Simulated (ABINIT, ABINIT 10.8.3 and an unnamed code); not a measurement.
## Do two plane-wave codes agree on La2O3 (P-3m1)?

At matched settings, how closely do two programs agree for La2O3 (P-3m1)?

Program: ABINIT 10.8.3 and the unnamed code. Level of theory: PBE and many-body steps on it, plane waves. Results are calculated unless marked as measured.

### Step 1. Set-up

It takes space group P-3m1 (No. 164, trigonal). The conventional cell has a = 3.931 Å, b = 3.931 Å, c = 6.112 Å, α = 90.00°, β = 90.00°, γ = 120.00°. Nearest to La lie 7 O at 2.36 to 2.72 Å. Nearest to O lie 4 La at 2.36 to 2.44 Å. O has 6 La at 2.72 Å nearest. Farther neighbours and most contacts between anions are not listed.

The cell and positions are those that the Materials Project relaxed with its own functionals (PBE, PBE+U or r2SCAN), kept fixed. Spin-orbit coupling is left out unless a step names it.

### Step 2. Empty states on the mesh, 3×3×2 mesh, 471 bands

This step: ABINIT 10.8.3; DFT, PBE, plane waves, norm-conserving pseudopotentials.

The sums over transitions need many empty states on a uniform mesh; this step solves for them.

run.abi reads:

```
acell 3*1.0 Angstrom
rprim 
  3.930777878010 -0.000000000002 0.000000000000
  -1.965388939003 3.404153498992 0.000000000000
  0.000000000000 0.000000000000 6.111953520000
ntypat 2
znucl 57 8
natom 5
typat 1 1 2 2 2
xred 
  0.666666666667 0.333333333333 0.753764320000
  0.333333333333 0.666666666667 0.246235680000
  0.666666666667 0.333333333333 0.354109350000
  0.333333333333 0.666666666667 0.645890650000
  -0.000000000000 -0.000000000000 0.000000000000
pp_dirpath "pseudos"
pseudos "La.upf, O.upf"
ecut 50
ngkpt 3 3 2
nshiftk 1
shiftk 0 0 0
kptopt 1
chksymbreak 0
iscf -2
irdden 1
istwfk *1
nband 471
nbdbuf 42
tolwfr 1e-09
nstep 60
prtvol 0
indata_prefix "in"
outdata_prefix "out"
tmpdata_prefix "tmp"
```

On the command line:

```
> OMP_NUM_THREADS=1 mpirun -n 6 abinit run.abi > log
```

Numbers of over 12 decimals in the logs are rounded to 6 here.

Output:

```text
.Version 10.8.3 of ABINIT. v10.8.2 released Aug 2026.

 Symmetries : space group P-3 m 1 (#164); Bravais hP (primitive hexag.)
[... echo of the input left out ...]
== DATASET  1 ==================================================================
-   mpi_nproc: 6, omp_nthreads: 1 (-1 if OMP is not activated)

--- !DatasetInfo
iteration_state: {dtset: 1, }
dimensions: {natom: 5, nkpt: 6, mband: 471, nsppol: 1, nspinor: 1, nspden: 1, mpw: 9367, }
cutoff_energies: {ecut:  50.0, pawecutdg:  -1.0, }
[...]
6.13694    6.16686    6.16686    6.18255    6.18255    6.19925    6.22132    6.22603
   6.22604    6.24099    6.25413    6.25414    6.26841    6.26867    6.26901    6.27797
   6.27884    6.30481    6.30567    6.33906    6.34152    6.34284    6.35523
 prteigrs : prtvol=0 or 1, do not print more k-points.

== END DATASET(S) ==============================================================
================================================================================

 -outvars: echo values of variables after computation  --------
            nband         471
             nkpt           6
          spgroup         164
 [... the other variables as echoed above ...]

 Calculation completed.
```

Run time: 4 min. Hardware: 6 MPI ranks of AMD EPYC 9R45, shared host; peak memory 1 GiB.

Numbers from this step:

| Property | Result |
| --- | --- |
| gap | 3.940 eV |
| k of the valence top | 0.3333, 0, 0.5 |
| k of the conduction bottom | 0.3333, 0.3333, 0 |
| least direct gap | 3.982 eV |
| k points computed | 6 |
| lowest point of the top converged band, above the valence top | 154.9610 eV |

On this mesh the gap is 3.940 eV.

The density comes from a self-consistent run that is not shown.

### Step 3. Screening, 3×3×2 mesh, 186 bands, screening to 176.9 eV

The RPA dielectric matrix is built and inverted for each q.

This step: RPA screening on PBE, plane waves, norm-conserving pseudopotentials.

run.abi: that of step 2 with these lines changed.

```diff
@@ -23,10 +23,11 @@
 chksymbreak 0
-iscf -2
-irdden 1
 istwfk *1
-nband 471
-nbdbuf 42
-tolwfr 1e-09
-nstep 60
-prtvol 0
+occopt 1
+irdwfk 1
+optdriver 3
+nband 186
+ecuteps 6.5
+inclvkb 2
+awtr 1
+symchi 1
 indata_prefix "in"
```

On the command line:

```
> OMP_NUM_THREADS=1 mpirun -n 8 abinit run.abi > log
```

Output:

```text
.Version 10.8.3 of ABINIT. v10.8.2 released Aug 2026.

 Symmetries : space group P-3 m 1 (#164); Bravais hP (primitive hexag.)
[... echo of the input left out ...]
== DATASET  1 ==================================================================
-   mpi_nproc: 8, omp_nthreads: 1 (-1 if OMP is not activated)

--- !DatasetInfo
iteration_state: {dtset: 1, }
dimensions: {natom: 5, nkpt: 6, mband: 186, nsppol: 1, nspinor: 1, nspden: 1, mpw: 9367, }
cutoff_energies: {ecut:  50.0, pawecutdg:  -1.0, }
electrons: {nelect:   4.00000000E+01, charge:   0.00000000E+00, occopt:   1.00000000E+00, tsmear:   1.00000000E-02, }

 SCREENING: Calculation of the susceptibility and dielectric matrices

 Based on a program developped by R.W. Godby, V. Olevano, G. Onida, and L. Reining.
 Incorporated in ABINIT by V. Olevano, G.-M. Rignanese, and M. Torrent.
.Using double precision arithmetic ; gwpc =  8

[... cell and pseudopotentials left out ...]
--------------------------------------------------------------------------------

 ==== K-mesh for the wavefunctions ====
 Number of points in the irreducible wedge :     6
[... list of points left out ...]
 Together with 12 symmetry operations and time-reversal symmetry
 yields    18 points in the full Brillouin Zone.

 ==== Q-mesh for the screening function ====
 Number of points in the irreducible wedge :     6
[... list of points left out ...]
 Together with 12 symmetry operations and time-reversal symmetry
 yields    18 points in the full Brillouin Zone.

 setmesh: FFT mesh size selected  =    27x   27x   50
          total number of points  =        36450

 vcoul_init : cutoff-mode = AUXILIARY_FUNCTION
 q-points for optical limit:   1
     1)      0.000010    0.000020    0.000030

- screening: taking advantage of time-reversal symmetry
- Maximum band index for partially occupied states nbvw = 20
- Remaining bands to be divided among processors   nbcw = 166
- Number of bands treated by each node ~20

 Number of electrons calculated from density =   40.0000; Expected =   40.0000
 average of density, n =  0.072476
 r_s =    1.4879
 omega_plasma =   25.9689 [eV]

 calculating chi0 at frequencies [eV] :
  1    0.000000E+00    0.000000E+00
  2    0.000000E+00    2.596889E+01

--------------------------------------------------------------------------------
  q-point number  1        q = ( 0.000000, 0.000000, 0.000000) [r.l.u.]
--------------------------------------------------------------------------------
[... chi0 elements left out ...]
 For q-point:  0.000010 0.000020 0.000030
  dielectric constant =   4.5577
  dielectric constant without local fields =   4.9539

  Average fulfillment of the sum rule on Im[epsilon] for q-point    1 :     77.05  [%]
[... wings left out ...]
  q-point number  2        q = ( 0.333333, 0.000000, 0.000000) [r.l.u.]
--------------------------------------------------------------------------------
[... chi0 elements left out ...]
  Average fulfillment of the sum rule on Im[epsilon] for q-point    2 :     81.95  [%]

 [... 4 further q-points ...]
```

It took 19 s on 8 MPI ranks; peak memory 2.6 GiB.

This step gave:

| Property | Result |
| --- | --- |
| ε∞ with local fields, on this mesh, along the program's q direction | 4.558 |
| the same without local fields | 4.954 |
| plasma frequency | 25.97 eV |
| plane waves in the screening matrix | 439 |

Local fields lower ε∞ by 8 %. On a Γ-centred mesh this coarse the value itself is usually too large, while a short band sum pulls it down.

### Step 4. ABINIT, norm-conserving, Godby-Needs plasmon pole

The self-energy is evaluated for the states that the input lists, and the levels follow from it, in one-shot runs by the linearised quasiparticle equation.

This step: G0W0 on PBE, plane waves, norm-conserving pseudopotentials.

run.abi: that of step 3 with these lines changed.

```diff
@@ -26,8 +26,19 @@
 irdwfk 1
-optdriver 3
+optdriver 4
 nband 186
+gwcalctyp 0
+ecutsigx 50
+symsigma 1
+nkptgw 3
+kptgw 
+  0.3333333333 0.0000000000 0.5000000000
+  0.3333333333 0.3333333333 0.0000000000
+  0.0000000000 0.0000000000 0.0000000000
+bdgw 
+  19 22
+  19 23
+  18 23
 ecuteps 6.5
-inclvkb 2
-awtr 1
-symchi 1
+irdscr 1
+ppmodel 1
 indata_prefix "in"
```

Output:

```text
.Version 10.8.3 of ABINIT. v10.8.2 released Aug 2026.

 Symmetries : space group P-3 m 1 (#164); Bravais hP (primitive hexag.)
[... echo of the input left out ...]
== DATASET  1 ==================================================================
-   mpi_nproc: 8, omp_nthreads: 1 (-1 if OMP is not activated)

--- !DatasetInfo
iteration_state: {dtset: 1, }
dimensions: {natom: 5, nkpt: 6, mband: 186, nsppol: 1, nspinor: 1, nspden: 1, mpw: 9367, }
cutoff_energies: {ecut:  50.0, pawecutdg:  -1.0, }
electrons: {nelect:   4.00000000E+01, charge:   0.00000000E+00, occopt:   1.00000000E+00, tsmear:   1.00000000E-02, }

 SIGMA: Calculation of the GW corrections

 Based on a program developped by R.W. Godby, V. Olevano, G. Onida, and L. Reining.
 Incorporated in ABINIT by V. Olevano, G.-M. Rignanese, and M. Torrent.
.Using double precision arithmetic ; gwpc =  8

[... cell and pseudopotentials left out ...]
--------------------------------------------------------------------------------

 ==== K-mesh for the wavefunctions ====
 Number of points in the irreducible wedge :     6
[... list of points left out ...]
 Together with 12 symmetry operations and time-reversal symmetry
 yields    18 points in the full Brillouin Zone.

 ==== Q-mesh for screening function ====
 Number of points in the irreducible wedge :     6
[... list of points left out ...]
 Together with 12 symmetry operations and time-reversal symmetry
 yields    18 points in the full Brillouin Zone.

 vcoul_init : cutoff-mode = AUXILIARY_FUNCTION
 q-points for optical limit:   1
     1)      0.000010    0.000020    0.000030
 setmesh: FFT mesh size selected  =    45x   45x   75
          total number of points  =       151875

 Number of electrons calculated from density =   40.0000; Expected =   40.0000
 average of density, n =  0.072476
 r_s =    1.4879
 omega_plasma =   25.9689 [eV]

 === KS Band Gaps ===
  >>>> For spin  1
   Minimum direct gap =   3.9821 [eV], located at k-point      :   0.3333  0.3333  0.0000
   Fundamental gap    =   3.9403 [eV], Top of valence bands at :   0.3333  0.0000  0.5000
                                       Bottom of conduction at :   0.3333  0.3333  0.0000
 SIGMA fundamental parameters:
 PLASMON POLE MODEL  1
 number of plane-waves for SigmaX                 9367
 number of plane-waves for SigmaC and W            439
 number of plane-waves for wavefunctions          9367
 number of bands                                   186
 number of independent spin polarizations            1
 number of spinorial components                      1
 number of k-points in IBZ                           6
 number of q-points in IBZ                           6
 number of symmetry operations                      12
 number of k-points in BZ                           18
 number of q-points in BZ                           18
 number of frequencies for dSigma/dE                 9
 frequency step for dSigma/dE [eV]                0.25
 number of omega for Sigma on real axis              0
 max omega for Sigma on real axis  [eV]           0.00
 zcut for avoiding poles [eV]                     0.10

 EPSILON^-1 parameters (SCR file):
 dimension of the eps^-1 matrix on file            439
 dimension of the eps^-1 matrix used               439
 number of plane-waves for wavefunctions          9367
 number of bands                                   186
 number of q-points in IBZ                           6
 number of frequencies                               2
 number of real frequencies                          1
 number of imag frequencies                          1

 matrix elements of self-energy operator (all in [eV])

 Perturbative Calculation

--- !SelfEnergy_ee
iteration_state: {dtset: 1, }
kpoint     : [   0.333,    0.000,    0.500, ]
spin       : 1
KS_gap     :    4.466
QP_gap     :    6.867
Delta_QP_KS:    2.402
data: !SigmaeeData |
     Band     E0 <VxcDFT>   SigX SigC(E0)      Z dSigC/dE  Sig(E)    E-E0       E
       19   5.682 -18.475 -23.105   4.350   0.770  -0.299 -18.691  -0.215   5.467
       20   5.935 -18.990 -23.520   4.301   0.771  -0.297 -19.166  -0.177   5.758
       21  10.400 -13.777  -5.562  -5.454   0.806  -0.241 -11.552   2.225  12.625
       22  10.762 -13.694  -5.101  -5.674   0.804  -0.244 -11.346   2.348  13.110

--- !SelfEnergy_ee
iteration_state: {dtset: 1, }
kpoint     : [   0.333,    0.333,    0.000, ]
spin       : 1
KS_gap     :    3.982
QP_gap     :    5.144
Delta_QP_KS:    1.162
data: !SigmaeeData |
     Band     E0 <VxcDFT>   SigX SigC(E0)      Z dSigC/dE  Sig(E)    E-E0       E
       19   5.221 -17.724 -22.695   4.471   0.768  -0.301 -18.108  -0.383   4.838
       20   5.893 -19.229 -23.698   4.217   0.777  -0.287 -19.424  -0.195   5.698
[...]
--- !SelfEnergy_ee
iteration_state: {dtset: 1, }
kpoint     : [   0.000,    0.000,    0.000, ]
spin       : 1
KS_gap     :    4.412
QP_gap     :    6.510
Delta_QP_KS:    2.097
data: !SigmaeeData |
     Band     E0 <VxcDFT>   SigX SigC(E0)      Z dSigC/dE  Sig(E)    E-E0       E
[...]
21  10.301 -11.820  -3.888  -5.531   0.817  -0.225  -9.859   1.960  12.262
       22  10.583 -12.686  -4.857  -5.539   0.813  -0.230 -10.825   1.862  12.444
       23  10.583 -12.686  -4.857  -5.539   0.813  -0.230 -10.825   1.862  12.444

== END DATASET(S) ==============================================================
================================================================================

 -outvars: echo values of variables after computation  --------
           etotal      0.0000000000E+00
            nband         186
             nkpt           6
          spgroup         164
 [... the other variables as echoed above ...]

 Calculation completed.
```

It took 18 s on 8 MPI ranks; peak memory 2.3 GiB; 2.4 min of CPU time.

This step gave:

| Property | Result |
| --- | --- |
| G0W0 gap on the points computed | 5.084 eV |
| starting gap on the mesh | 3.940 eV |
| k of the valence top | 0.3333, 0, 0.5 |
| k of the conduction bottom | 0.3333, 0.3333, 0 |
| Z at the valence top | 0.771 |
| Z at the conduction bottom | 0.827 |
| least direct G0W0 gap on the computed points | 5.144 eV |

The gap on the mesh goes from 3.94 eV to 5.08 eV, a correction of +1.14 eV.

### Step 5. Screening, 3×3×2 mesh, 186 bands, screening to 176.9 eV

This step: RPA screening on PBE, plane waves, norm-conserving pseudopotentials.

run.abi: that of step 4 with these lines changed.

```diff
@@ -26,19 +26,14 @@
 irdwfk 1
-optdriver 4
+optdriver 3
 nband 186
-gwcalctyp 0
-ecutsigx 50
-symsigma 1
-nkptgw 3
-kptgw 
-  0.3333333333 0.0000000000 0.5000000000
-  0.3333333333 0.3333333333 0.0000000000
-  0.0000000000 0.0000000000 0.0000000000
-bdgw 
-  19 22
-  19 23
-  18 23
 ecuteps 6.5
-irdscr 1
-ppmodel 1
+inclvkb 2
+awtr 1
+symchi 1
+gwcalctyp 2
+nfreqre 16
+freqremax 40 eV
+nfreqim 8
+spmeth 1
+nomegasf 120
 indata_prefix "in"
```

Output:

```text
.Version 10.8.3 of ABINIT. v10.8.2 released Aug 2026.

 Symmetries : space group P-3 m 1 (#164); Bravais hP (primitive hexag.)
[... echo of the input left out ...]
== DATASET  1 ==================================================================
-   mpi_nproc: 8, omp_nthreads: 1 (-1 if OMP is not activated)

--- !DatasetInfo
iteration_state: {dtset: 1, }
dimensions: {natom: 5, nkpt: 6, mband: 186, nsppol: 1, nspinor: 1, nspden: 1, mpw: 9367, }
cutoff_energies: {ecut:  50.0, pawecutdg:  -1.0, }
electrons: {nelect:   4.00000000E+01, charge:   0.00000000E+00, occopt:   1.00000000E+00, tsmear:   1.00000000E-02, }

 SCREENING: Calculation of the susceptibility and dielectric matrices

 Based on a program developped by R.W. Godby, V. Olevano, G. Onida, and L. Reining.
 Incorporated in ABINIT by V. Olevano, G.-M. Rignanese, and M. Torrent.
.Using double precision arithmetic ; gwpc =  8

[... cell and pseudopotentials left out ...]
--------------------------------------------------------------------------------

 ==== K-mesh for the wavefunctions ====
 Number of points in the irreducible wedge :     6
[... list of points left out ...]
 Together with 12 symmetry operations and time-reversal symmetry
 yields    18 points in the full Brillouin Zone.

 ==== Q-mesh for the screening function ====
 Number of points in the irreducible wedge :     6
[... list of points left out ...]
 Together with 12 symmetry operations and time-reversal symmetry
 yields    18 points in the full Brillouin Zone.

 setmesh: FFT mesh size selected  =    27x   27x   50
          total number of points  =        36450

 vcoul_init : cutoff-mode = AUXILIARY_FUNCTION
 q-points for optical limit:   1
     1)      0.000010    0.000020    0.000030

- screening: taking advantage of time-reversal symmetry
- Maximum band index for partially occupied states nbvw = 20
- Remaining bands to be divided among processors   nbcw = 166
- Number of bands treated by each node ~20

 Number of electrons calculated from density =   40.0000; Expected =   40.0000
 average of density, n =  0.072476
 r_s =    1.4879
 omega_plasma =   25.9689 [eV]

 calculating chi0 at frequencies [eV] :
  1    0.000000E+00    0.000000E+00
  2    2.666667E+00    0.000000E+00
  3    5.333333E+00    0.000000E+00
[...]
23    0.000000E+00    6.613825E+01
 24    0.000000E+00    9.312338E+01

--------------------------------------------------------------------------------
  q-point number  1        q = ( 0.000000, 0.000000, 0.000000) [r.l.u.]
--------------------------------------------------------------------------------
[... chi0 elements left out ...]
  [... further frequencies ...]

 No. of calculated frequencies >  15, stop printing
 For q-point:  0.000010 0.000020 0.000030
  dielectric constant =   4.5762
  dielectric constant without local fields =   4.9745

  Average fulfillment of the sum rule on Im[epsilon] for q-point    1 :     77.05  [%]
[... wings left out ...]
  q-point number  2        q = ( 0.333333, 0.000000, 0.000000) [r.l.u.]
--------------------------------------------------------------------------------
[... chi0 elements left out ...]
  [... further frequencies ...]

 No. of calculated frequencies >  15, stop printing
  Average fulfillment of the sum rule on Im[epsilon] for q-point    2 :     81.95  [%]

 [... 4 further q-points ...]
```

Run time: 35 s. Hardware: 8 MPI ranks; peak memory 4.1 GiB; 4.7 min of CPU time.

This step gave:

- ε∞ with local fields, on this mesh, along the program's q direction: 4.576
- the same without local fields: 4.974
- plasma frequency: 25.97 eV
- plane waves in the screening matrix: 439

[end of part 1 of 3]

[Paths, hosts, dates, memory and timing lines, banners, echoed tables and standing remarks are left out of the program output.]

[Logs are printed without paths, hosts, clocks, repeated set-up lines and the standing remarks that a program may print on its own settings, such as how far it seeks lower states.]

[Runs of the session that timed out or met a known fault of the program may be left out.]

[Hosts, paths, dates, database ids (printed as entryN), source tags and the programs' standing remarks are cut or masked in the printed files.]

[G0W0 gaps are taken among the corrected bands and points alone; a level outside them can change the order at an edge.]

[Where the unnamed code stands beside ABINIT at settings called matched, ABINIT's density can come from a denser mesh and the files from another edition; pairs whose starting gaps differed by over 0.03 eV were left out, so agreement reads better than it is.]
